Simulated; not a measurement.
# Magnetic state of FeBiO3 from several starts, part 2 of 2

Aim: find out whether FeBiO3 carries moments, and which collinear order costs least.

Plane-wave spin-polarised DFT; first run at PBEsol with U = 4.5 eV on Fe d; each input names its own settings.

So far, largest site moment (μB): step 2 (order 1, typed as ferro +) 3.94; step 3 (start 2: antiferro q=(1/2,1/2,1/2) +−) 3.80; step 4 (order 3, typed as antiferro q=(0,1/2,1/2) +−) 3.83.

## (5) Order 4, typed as antiferro q=(0,0,1/2) +−

Level of this step: PBEsol with U = 4.5 eV on Fe d; plane-wave spin-polarised DFT, collinear, default PAW files, self-consistent single point.

A self-consistent run from these starting moments shows which magnetic state they lead to.

The shells start from the occupation matrices of the lowest run so far, in the hope that the orders share one orbital state.

The cell is doubled to 10 atoms to hold this order.

This run holds the same structure in another cell (b 7.904 → 3.952 Å, c 5.608 → 7.904 Å, α 44.8 → 89.6°).

Input file input.yaml:

```yaml
crystal:
  lattice:
    - [2.7847143978, 1.6077556072, 2.2975621059]
    - [-2.7847143978, 1.6077556072, 2.2975621059]
    - [0.0, -6.4310224286, 4.5951242118]
  atoms:
    - { symbol: Fe, position: [0.5, 0.5, 0.25], spin: 4.0 }
    - { symbol: Fe, position: [0.5, 0.5, 0.75], spin: -4.0 }
    - { symbol: Bi, position: [0.0, 0.0, 0.0] }
    - { symbol: Bi, position: [0.0, 0.0, 0.5] }
    - { symbol: O, position: [0.0, 0.5, 0.25] }
    - { symbol: O, position: [0.0, 0.5, 0.75] }
    - { symbol: O, position: [0.5, 0.0, 0.25] }
    - { symbol: O, position: [0.5, 0.0, 0.75] }
    - { symbol: O, position: [0.5, 0.5, 0.0] }
    - { symbol: O, position: [0.5, 0.5, 0.5] }
magnetization:
  spin_polarized: true
kpoints:
  mp_grid: { grid: [6, 6, 3] }
hamiltonian:
  xc: pbesol
  hubbard:
    occupation_matrices:
      a0_more:
        matrix:
          - [0.9969, 0.0, 0.0, 0.0, 0.0]
          - [0.0, 0.989, 0.0, 0.0, 0.0056]
          - [0.0, 0.0, 0.989, 0.0056, 0.0]
          - [0.0, 0.0, 0.0056, 0.9931, 0.0]
          - [0.0, 0.0056, 0.0, 0.0, 0.9931]
      a0_less:
        matrix:
          - [0.0971, 0.0, 0.0, 0.0, 0.0]
          - [0.0, 0.2667, 0.0, 0.0, -0.1189]
          - [0.0, 0.0, 0.2667, -0.1189, 0.0]
          - [0.0, 0.0, -0.1189, 0.1802, 0.0]
          - [0.0, -0.1189, 0.0, 0.0, 0.1802]
    sites:
      - { site: 0, l: d, u_eff: 4.5, starting_ns: [{ spin: up, occupation_matrix: a0_more }, { spin: down, occupation_matrix: a0_less }] }
      - { site: 1, l: d, u_eff: 4.5, starting_ns: [{ spin: up, occupation_matrix: a0_less }, { spin: down, occupation_matrix: a0_more }] }
    projectors: ortho-atomic
scf:
  occupations: { method: fermi_dirac, width: 0.05 }
  lower_state_search: "off"
checkpoint:
  write: ground.run
  compress: false
  write_wavefunctions: false
  write_every: 100000
```

The run is started by

```sh
$ dft run input.yaml --threads 8 --pin off --max-ram 15360MiB --backend cpu --events-out ev --progress --plain --runs-dir out
```

Numbers of over 12 decimals in the logs are rounded to 6 here.

The log of the run:

```text
[...]
Crystal: 10 atoms, lattice volume = 123.438 Å³
Basis set: ecut = 420 eV, 2435 PW (Γ)
Bands: 64, of which v1, the nominal top of the filled ones, is band 49 counted from 1 (48 counted from 0)
Symmetry: 4 space group operations
[...]
k-points: 34 of 108
[...]
Starting moments: Σ|m| = 8 μB on 2 of 10 sites
[...]
Free energy (F): -36737.702653 eV
[...]
Internal energy: -36737.701060 eV  (E = F + TS)
E sigma→0 (E₀):  -36737.701856 eV
Entropy (-TS):   -0.001593 eV (-0.159 meV/atom)
Fermi energy:    12.616507 eV
[...]
--- Specified on-site occupations, and those of the state reported ---
  electrons in the specified blocks: 11.9040 specified, 11.8135 found
[...]
Occupation matrices written to <dir>
[key lines of the parts left out:]
SCF converged after 15 iterations
Magnetization: 0.0000 μB (49.0000 up, 49.0000 down)
```

Wall time 4.1 s (8 threads of Arm Neoverse V2, shared host); peak memory 0.91 GiB.

The run ends antiferromagnetic, with moments up to 3.88 μB, 28.3 meV an atom below the first run in free energy.

## (6) Order 5, typed as ferro +

An open shell under U can end in several orbital states, so this order is run again from the occupation matrices of the lowest run so far.

Input file input.yaml:

```yaml
crystal:
  lattice:
    - [2.7847143978, 1.6077556072, 2.2975621059]
    - [-2.7847143978, 1.6077556072, 2.2975621059]
    - [0.0, -3.2155112143, 2.2975621059]
  atoms:
    - { symbol: Fe, position: [0.5, 0.5, 0.5], spin: 4.0 }
    - { symbol: Bi, position: [0.0, 0.0, 0.0] }
    - { symbol: O, position: [0.0, 0.5, 0.5] }
    - { symbol: O, position: [0.5, 0.0, 0.5] }
    - { symbol: O, position: [0.5, 0.5, 0.0] }
magnetization:
  spin_polarized: true
kpoints:
  mp_grid: { grid: [6, 6, 6] }
hamiltonian:
  xc: pbesol
  hubbard:
    occupation_matrices:
      a0_more:
        matrix:
          - [0.9969, 0.0, 0.0, 0.0, 0.0]
          - [0.0, 0.989, 0.0, 0.0, 0.0056]
          - [0.0, 0.0, 0.989, 0.0056, 0.0]
          - [0.0, 0.0, 0.0056, 0.9931, 0.0]
          - [0.0, 0.0056, 0.0, 0.0, 0.9931]
      a0_less:
        matrix:
          - [0.0971, 0.0, 0.0, 0.0, 0.0]
          - [0.0, 0.2667, 0.0, 0.0, -0.1189]
          - [0.0, 0.0, 0.2667, -0.1189, 0.0]
          - [0.0, 0.0, -0.1189, 0.1802, 0.0]
          - [0.0, -0.1189, 0.0, 0.0, 0.1802]
    sites:
      - { site: 0, l: d, u_eff: 4.5, starting_ns: [{ spin: up, occupation_matrix: a0_more }, { spin: down, occupation_matrix: a0_less }] }
    projectors: ortho-atomic
scf:
  occupations: { method: fermi_dirac, width: 0.05 }
  lower_state_search: "off"
checkpoint:
  write: ground.run
  compress: false
  write_wavefunctions: false
  write_every: 100000
```

The log of the run:

```text
[...]
Crystal: 5 atoms, lattice volume = 61.719 Å³
Basis set: ecut = 420 eV, 1213 PW (Γ)
Bands: 32, of which v1, the nominal top of the filled ones, is band 25 counted from 1 (24 counted from 0)
Symmetry: 12 space group operations
[...]
k-points: 32 of 216
[...]
Starting moments: Σ|m| = 4 μB on 1 of 5 sites
[...]
Free energy (F): -18368.709592 eV
[...]
Internal energy: -18368.703234 eV  (E = F + TS)
E sigma→0 (E₀):  -18368.706413 eV
Entropy (-TS):   -0.006358 eV (-1.272 meV/atom)
Fermi energy:    12.767423 eV
[...]
--- Specified on-site occupations, and those of the state reported ---
  electrons in the specified blocks: 5.9520 specified, 5.8761 found
[...]
Occupation matrices written to <dir>
[key lines of the parts left out:]
SCF converged after 14 iterations
Magnetization: 4.9493 μB (26.9747 up, 22.0253 down)
```

Wall time 1.9 s (8 threads); peak memory 0.46 GiB; 11 s of CPU time.

The run ends ferromagnetic, with moments up to 3.94 μB.

It ends on the same state as the earlier run of this order.

## (7) Energies of the orders

Lowest of the starts tried; no proof of the ground state. Ranking, by row:

```
                 typed order        final state  order kept  energy over the lowest (meV an atom)  energy (meV a magnetic atom)  largest moment (μB)  net moment (μB a cell)  atoms
antiferro q=(1/2,1/2,1/2) +-  antiferromagnetic         yes                                     0                             0                  3.8                       0     10
  antiferro q=(0,1/2,1/2) +-  antiferromagnetic         yes                                 19.49                         97.47                3.831                       0     10
    antiferro q=(0,0,1/2) +-  antiferromagnetic         yes                                 40.55                         202.8                 3.88                       0     10
                     ferro +      ferromagnetic         yes                                  68.9                         344.5                3.935                   4.949      5
```

## (8) Do the couplings give these energies?

Couplings from a run on the lowest state (constrained moments), the nearest shells, then any above a tenth of the largest J:

```
 pair  distance (Å)  mean J (meV)  range within the shell (meV)
Fe–Fe          3.95         -19.2                             0
Fe–Fe          5.57        0.0915                             0
Fe–Fe          5.61         0.103                             0
Fe–Fe          6.83        0.0282                             0
Fe–Fe          6.89        0.0171                             0
Fe–Fe          7.90         0.712                             0
Fe–Fe          8.81       -0.0846                             0
Fe–Fe          8.86       -0.0820                             0
```

With E = −Σ J e·e over ordered pairs, summed pair by pair out to 11.82 Å, the orders cost (meV a magnetic atom):

```
                 typed order  self-consistent  from the couplings
antiferro q=(1/2,1/2,1/2) +-              0.0                 0.0
  antiferro q=(0,1/2,1/2) +-             97.5                79.1
    antiferro q=(0,0,1/2) +-            202.8               157.6
                     ferro +            344.5               233.9
```

## (9) Outcome

```json
{
 "lowest state found": "antiferromagnetic (typed antiferro q=(1/2,1/2,1/2) +−)",
 "largest site moment in that state": "3.80 μB",
 "net moment a cell in that state": "0 μB",
 "next state": "antiferromagnetic, 97.5 meV a magnetic atom higher"
}
```

In words: Of the runs that finished, the antiferromagnetic state from the start «antiferro q=(1/2,1/2,1/2) +−» lies lowest, with moments up to 3.80 μB, 97 meV a magnetic atom below the next, another antiferromagnetic state. The moments on Fe change by no more than 4 % between the orders, so they keep their size. The couplings rank the orders as the self-consistent runs do; the largest miss is 111 meV, on an order at 344 meV.

What this leaves open: Only free energies at a smearing of 0.05 eV are compared; with states at the Fermi level the differences shift at zero width. Only 4 distinct collinear end states were compared; further patterns, canted and longer-period orders are not in the ranking. The cell is a database entry; whether it is the phase that this substance takes at low temperature was not checked, so the results belong to this structure alone. The program's own search for lower states was off in the run that this rests on.

[Logs and program files are shortened in this print: banners, set-up blocks, solver, clock and traceback lines can be left out without a mark of their own.]

[Logs are printed without paths, hosts, clocks, repeated set-up lines and the standing remarks that a program may print on its own settings, such as how far it seeks lower states.]

[Hosts, paths, dates, database ids (printed as entryN), source tags and the programs' standing remarks are cut or masked in the printed files.]

[Where a cell is said to come from a database of computed structures, the database is the Materials Project.]
